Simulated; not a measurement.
# Decaying states in the gap of Ag3SBr, part 3 of 3

Wanted: the complex bands of Ag3SBr across its gap.

PBE DFT, plane waves, PAW files (the session's first sound run).

So far, gap on path (eV): step 2 (band edges, PBE) 0.350; step 6 (PBE norm-conserving, cutoff 960 eV) 0.349.

## Step 8: A check of the settings: output.transmission.temperature = 77.0

This step: PBE DFT, plane waves, PAW files; complex bands by layer matching along the plane's normal; changed: output.transmission.temperature = 77.0.

This run repeats an earlier one, its twin (the complex run, plane (001)), with one setting changed (output.transmission.temperature; files written aside). It is meant to test how the leads' temperature enters. Where the input is shown as a difference, that is against the step before, not the twin.

Input file input.yaml:

```yaml
crystal:
  lattice:
    - [4.9217085532, 0.0, 0.0]
    - [0.0, 4.825298, 0.0]
    - [0.2847075536, 0.0, 4.9725200491]
  atoms:
    - { symbol: Ag, position: [0.490255, 0.0, 0.633248] }
    - { symbol: Ag, position: [0.60499, 0.5, 0.982903] }
    - { symbol: Ag, position: [0.014544, 0.5, 0.392605] }
    - { symbol: S, position: [0.504009, 0.5, 0.489975] }
    - { symbol: Br, position: [0.001202, 0.0, 0.001269] }
kpoints:
  mp_grid: { grid: [5, 5, 5] }
scf:
  occupations: { method: fixed }
hamiltonian:
  xc: pbe
output:
  eigenvalues: true
  transmission:
    leads: [[0, 0]]
    kpoints: [[0.0, 0.0], [-0.2448, -0.5], [0.5, 0.0]]
    e_range: [-1.0, 1.35]
    de: 0.05
    temperature: 77.0
```

The run is started by

```sh
> dft run input.yaml --threads 2 --pin off --max-ram 4096MiB --backend cpu --events-out ev --progress --plain --runs-dir out
```

Numbers of over 12 decimals in the logs are rounded to 6 here.

What it wrote:

```text
[...]
Crystal: 5 atoms, lattice volume = 118.091 Å³
Basis set: ecut = 420 eV, 2317 PW (Γ)
Bands: 42, of which v1, the nominal top of the filled ones, is band 35 counted from 1 (34 counted from 0)
Symmetry: 2 space group operations
[...]
k-points: 39 of 125 (time reversal used)
[...]
SCF iter   1: F=—  HF=-26457.593072 eV  |F-HF|=—  |Δ(HF+E_count)|=         —  Δρ=1.58e-3  dr2=3.92e-3  ethr=1.77e-3  ⟨swp⟩=5.5  Hψ=5349  notcnv=0  defer=193
[...]
SCF iter   7: F=-26457.593491 eV  HF=-26457.593491 eV  |F-HF|=1.35e-8  |Δ(HF+E_count)|=   1.77e-7  Δρ=3.17e-6  dr2=1.99e-8  ethr=1.43e-10  ⟨swp⟩=9.7  Hψ=5741  notcnv=0
SCF 1 converged in 7 iterations: F = -26457.593491 eV  dr2 = 1.99e-8
[...]
transmission: 8 of 24 steps passed
transmission: 16 of 24 steps passed
transmission: 24 of 24 steps passed
SCF converged after 7 iterations
Free energy (F): -26457.593491 eV
[...]
Internal energy: -26457.593491 eV  (E = F + TS)
E sigma→0 (E₀):  -26457.593491 eV
Fermi energy:    8.162666 eV
[...]
--- Band table (eV; the first three rows and the last of 39) ---
  k-point 0: bands = [... 31 lower, 6.3548, 7.2935, 7.4551, 7.4915, 8.5411, 10.6807, 11.1678, 15.7088, ... 3 higher]
  k-point 1: bands = [... 31 lower, 6.3800, 6.9570, 7.3178, 7.5210, 9.5778, 11.1443, 11.4164, 14.6707, ... 3 higher]
  k-point 2: bands = [... 31 lower, 6.8197, 6.8697, 7.1509, 7.5185, 10.8310, 11.5940, 12.2042, 13.3640, ... 3 higher]
  k-point 38: bands = [... 31 lower, 6.5126, 6.9811, 7.7199, 7.8455, 11.1923, 11.9842, 12.9243, 13.0795, ... 3 higher]
--- Transmission ---
  basis      : 213 plane waves across, 8 finite elements along
  points     : 3, as listed
[...]
crystal 0  : Ag3S1Br1, at the sites [0, 0], period 4.9725 Å: whole cells are its period
[...]
channels       : 0.000000e0 a spin
[...]
slowest decay  : 0.0735 /Å at (0.0000, 0.0000)
```

It took 1.8 min on 2 threads of Arm Neoverse N1, shared host; peak memory 0.58 GiB; 2.8 min of CPU time.

Numbers from this step:

```
free energy                                               : -26457.5935 eV
Fermi energy                                              : 8.163 eV
gap on the k-mesh                                         : 0.3785 eV
level to which the leads are filled                       : 0.1892 eV from the Fermi level
decay constant at the filling level, zone centre          : 0.07352 Å⁻¹
decay constant at the filling level, slowest listed point : 0.0735 Å⁻¹
```

K parallel (0, 0); values up to 1.5 1/Å, a degenerate pair printed once or twice; energies at which all values exceed this have no row. Table of Im kz of the slowest decaying states by energy, zero at the highest filled level on the SCF mesh:

| energy (eV) | decay 1 (Å⁻¹) | decay 2 (Å⁻¹) | decay 3 (Å⁻¹) | decay 4 (Å⁻¹) |
| --- | --- | --- | --- | --- |
| -1.000 | 0.176 | 0.403 | 0.488 | 0.522 |
| -0.900 | 0.191 | 0.339 | 0.433 | 0.536 |
| -0.800 | 0.189 | 0.224 | 0.355 | 0.547 |
| -0.700 | 0.0226 | 0.141 | 0.196 | 0.318 |
| -0.600 | 0.0740 | 0.172 | 0.371 | 0.565 |
| -0.550 | 0.0847 | 0.249 | 0.391 | 0.568 |
| -0.450 | 0.0977 | 0.326 | 0.424 | 0.576 |
| -0.350 | 0.104 | 0.372 | 0.451 | 0.584 |
| -0.250 | 0.107 | 0.405 | 0.472 | 0.592 |
| -0.150 | 0.105 | 0.432 | 0.489 | 0.600 |
| -0.050 | 0.101 | 0.453 | 0.504 | 0.608 |
| 0.000 | 0.0975 | 0.462 | 0.510 | 0.612 |
| 0.050 | 0.0932 | 0.471 | 0.516 | 0.616 |
| 0.150 | 0.0814 | 0.487 | 0.527 | 0.624 |
| 0.200 | 0.0735 | 0.494 | 0.532 | 0.628 |
| 0.300 | 0.0507 | 0.506 | 0.541 | 0.636 |
| 0.400 | 0.517 | 0.548 | 0.643 | 1.01 |
| 0.500 | 0.527 | 0.556 | 0.650 | 1.01 |
| 0.600 | 0.536 | 0.562 | 0.657 | 1.02 |
| 0.700 | 0.544 | 0.568 | 0.663 | 1.02 |
| 0.800 | 0.550 | 0.574 | 0.670 | 1.03 |
| 0.900 | 0.501 | 0.556 | 0.658 | 0.676 |
| 0.950 | 0.482 | 0.559 | 0.680 | 0.682 |
| 1.050 | 0.453 | 0.564 | 0.686 | 0.721 |
| 1.150 | 0.428 | 0.568 | 0.693 | 0.755 |
| 1.250 | 0.406 | 0.572 | 0.701 | 0.785 |
| 1.350 | 0.385 | 0.575 | 0.709 | 0.812 |

K parallel (0, 0). Re kz of states that move upwards against energy, zero at the highest filled level on the SCF mesh:

| energy (eV) | channel 1 (Å⁻¹) | channel 2 (Å⁻¹) |
| --- | --- | --- |
| -1.000 | -0.493 | -0.136 |
| -0.900 | -0.368 | -0.0743 |
| -0.800 | -0.117 | - |
| -0.650 | -0.538 | 0.202 |
| -0.550 | - | - |
| -0.450 | - | - |
| -0.350 | - | - |
| -0.200 | - | - |
| -0.100 | - | - |
| 0.000 | - | - |
| 0.100 | - | - |
| 0.250 | - | - |
| 0.350 | - | - |
| 0.450 | 0.0511 | - |
| 0.550 | 0.0817 | - |
| 0.700 | 0.117 | - |
| 0.800 | 0.138 | - |
| 0.900 | 0.158 | - |
| 1.000 | 0.177 | - |
| 1.150 | 0.204 | - |
| 1.250 | 0.223 | - |
| 1.350 | 0.241 | - |

K parallel (-0.2448, -0.5); values up to 1.5 1/Å, a degenerate pair printed once or twice; energies at which all values exceed this have no row. Table of Im kz of the slowest decaying states by energy, zero at the highest filled level on the SCF mesh:

| energy (eV) | decay 1 (Å⁻¹) | decay 2 (Å⁻¹) | decay 3 (Å⁻¹) | decay 4 (Å⁻¹) |
| --- | --- | --- | --- | --- |
| -1.000 | 0.0671 | 0.145 | 0.322 | 0.344 |
| -0.900 | 0.0189 | 0.194 | 0.297 | 0.332 |
| -0.750 | 0.213 | 0.270 | 0.299 | 0.735 |
| -0.650 | 0.201 | 0.252 | 0.257 | 0.751 |
| -0.550 | 0.165 | 0.230 | 0.275 | 0.765 |
| -0.400 | 0.129 | 0.208 | 0.353 | 0.782 |
| -0.300 | 0.210 | 0.261 | 0.392 | 0.791 |
| -0.200 | 0.260 | 0.296 | 0.426 | 0.800 |
| -0.050 | 0.313 | 0.332 | 0.473 | 0.811 |
| 0.000 | 0.328 | 0.342 | 0.488 | 0.810 |
| 0.050 | 0.0668 | 0.341 | 0.351 | 0.503 |
| 0.200 | 0.180 | 0.376 | 0.376 | 0.546 |
| 0.300 | 0.219 | 0.390 | 0.396 | 0.567 |
| 0.400 | 0.249 | 0.403 | 0.415 | 0.580 |
| 0.550 | 0.284 | 0.423 | 0.440 | 0.588 |
| 0.650 | 0.304 | 0.435 | 0.456 | 0.590 |
| 0.750 | 0.322 | 0.447 | 0.470 | 0.590 |
| 0.900 | 0.347 | 0.459 | 0.489 | 0.588 |
| 1.000 | 0.365 | 0.459 | 0.501 | 0.579 |
| 1.100 | 0.384 | 0.448 | 0.511 | 0.566 |
| 1.250 | 0.411 | 0.424 | 0.525 | 0.546 |
| 1.350 | 0.375 | 0.457 | 0.532 | 0.534 |

K parallel (0.5, 0); values up to 1.5 1/Å, a degenerate pair printed once or twice; energies at which all values exceed this have no row. The Im kz of the slowest decaying states by energy, zero at the highest filled level on the SCF mesh:

| energy (eV) | decay 1 (Å⁻¹) | decay 2 (Å⁻¹) | decay 3 (Å⁻¹) | decay 4 (Å⁻¹) |
| --- | --- | --- | --- | --- |
| -1.000 | 0.0379 | 0.173 | 0.227 | 0.668 |
| -0.800 | 0.117 | 0.342 | 0.702 | 0.854 |
| -0.600 | 0.441 | 0.645 | 0.830 | 0.983 |
| -0.400 | 0.172 | 0.500 | 0.620 | 0.878 |
| -0.200 | 0.0236 | 0.280 | 0.540 | 0.600 |
| 0.000 | 0.140 | 0.340 | 0.569 | 0.586 |
| 0.200 | 0.232 | 0.323 | 0.381 | 0.590 |
| 0.400 | 0.232 | 0.412 | 0.485 | 0.606 |
| 0.600 | 0.238 | 0.435 | 0.488 | 0.618 |
| 0.800 | 0.238 | 0.452 | 0.469 | 0.589 |
| 1.000 | 0.233 | 0.444 | 0.466 | 0.502 |
| 1.200 | 0.222 | 0.415 | 0.440 | 0.476 |

The temperature enters the conductance and not T(E) itself. No conductance was computed here for it to change.

## Step 9: Outcome

```yaml
band_gap: 0.350 eV
least_decay_constant_at_mid_gap_normal_to_001: 0.0735 Å⁻¹
least_decay_constant_at_mid_gap_normal_to_100: 0.0894 Å⁻¹
least_decay_constant_on_a_mesh_normal_to_001: 0.0785 Å⁻¹
least_decay_constant_norm_conserving_files: 0.0734 Å⁻¹
```

With PBE, the slowest decay at the wavevectors tried is κ = 0.0735 Å⁻¹, normal to (001). Through such a film the transmission near mid-gap falls as exp(−2κd), a factor of ten every 16 Å. The decay depends on direction: 1.2 times faster normal to (100). A free electron under a barrier of half the gap would need a mass of 0.12 mₑ to decay at this rate. With norm-conserving files the gap goes from 0.350 to 0.349 eV and the decay constant, over the first 2 listed wavevectors, from 0.0735 to 0.0734 Å⁻¹. A semilocal functional narrows gaps, so real decay constants are likely larger.

[Logs are printed without paths, hosts, clocks, repeated set-up lines and the standing remarks that a program may print on its own settings, such as how far it seeks lower states.]

[Hosts, paths, dates, database ids (printed as entryN), source tags and the programs' standing remarks are cut or masked in the printed files.]
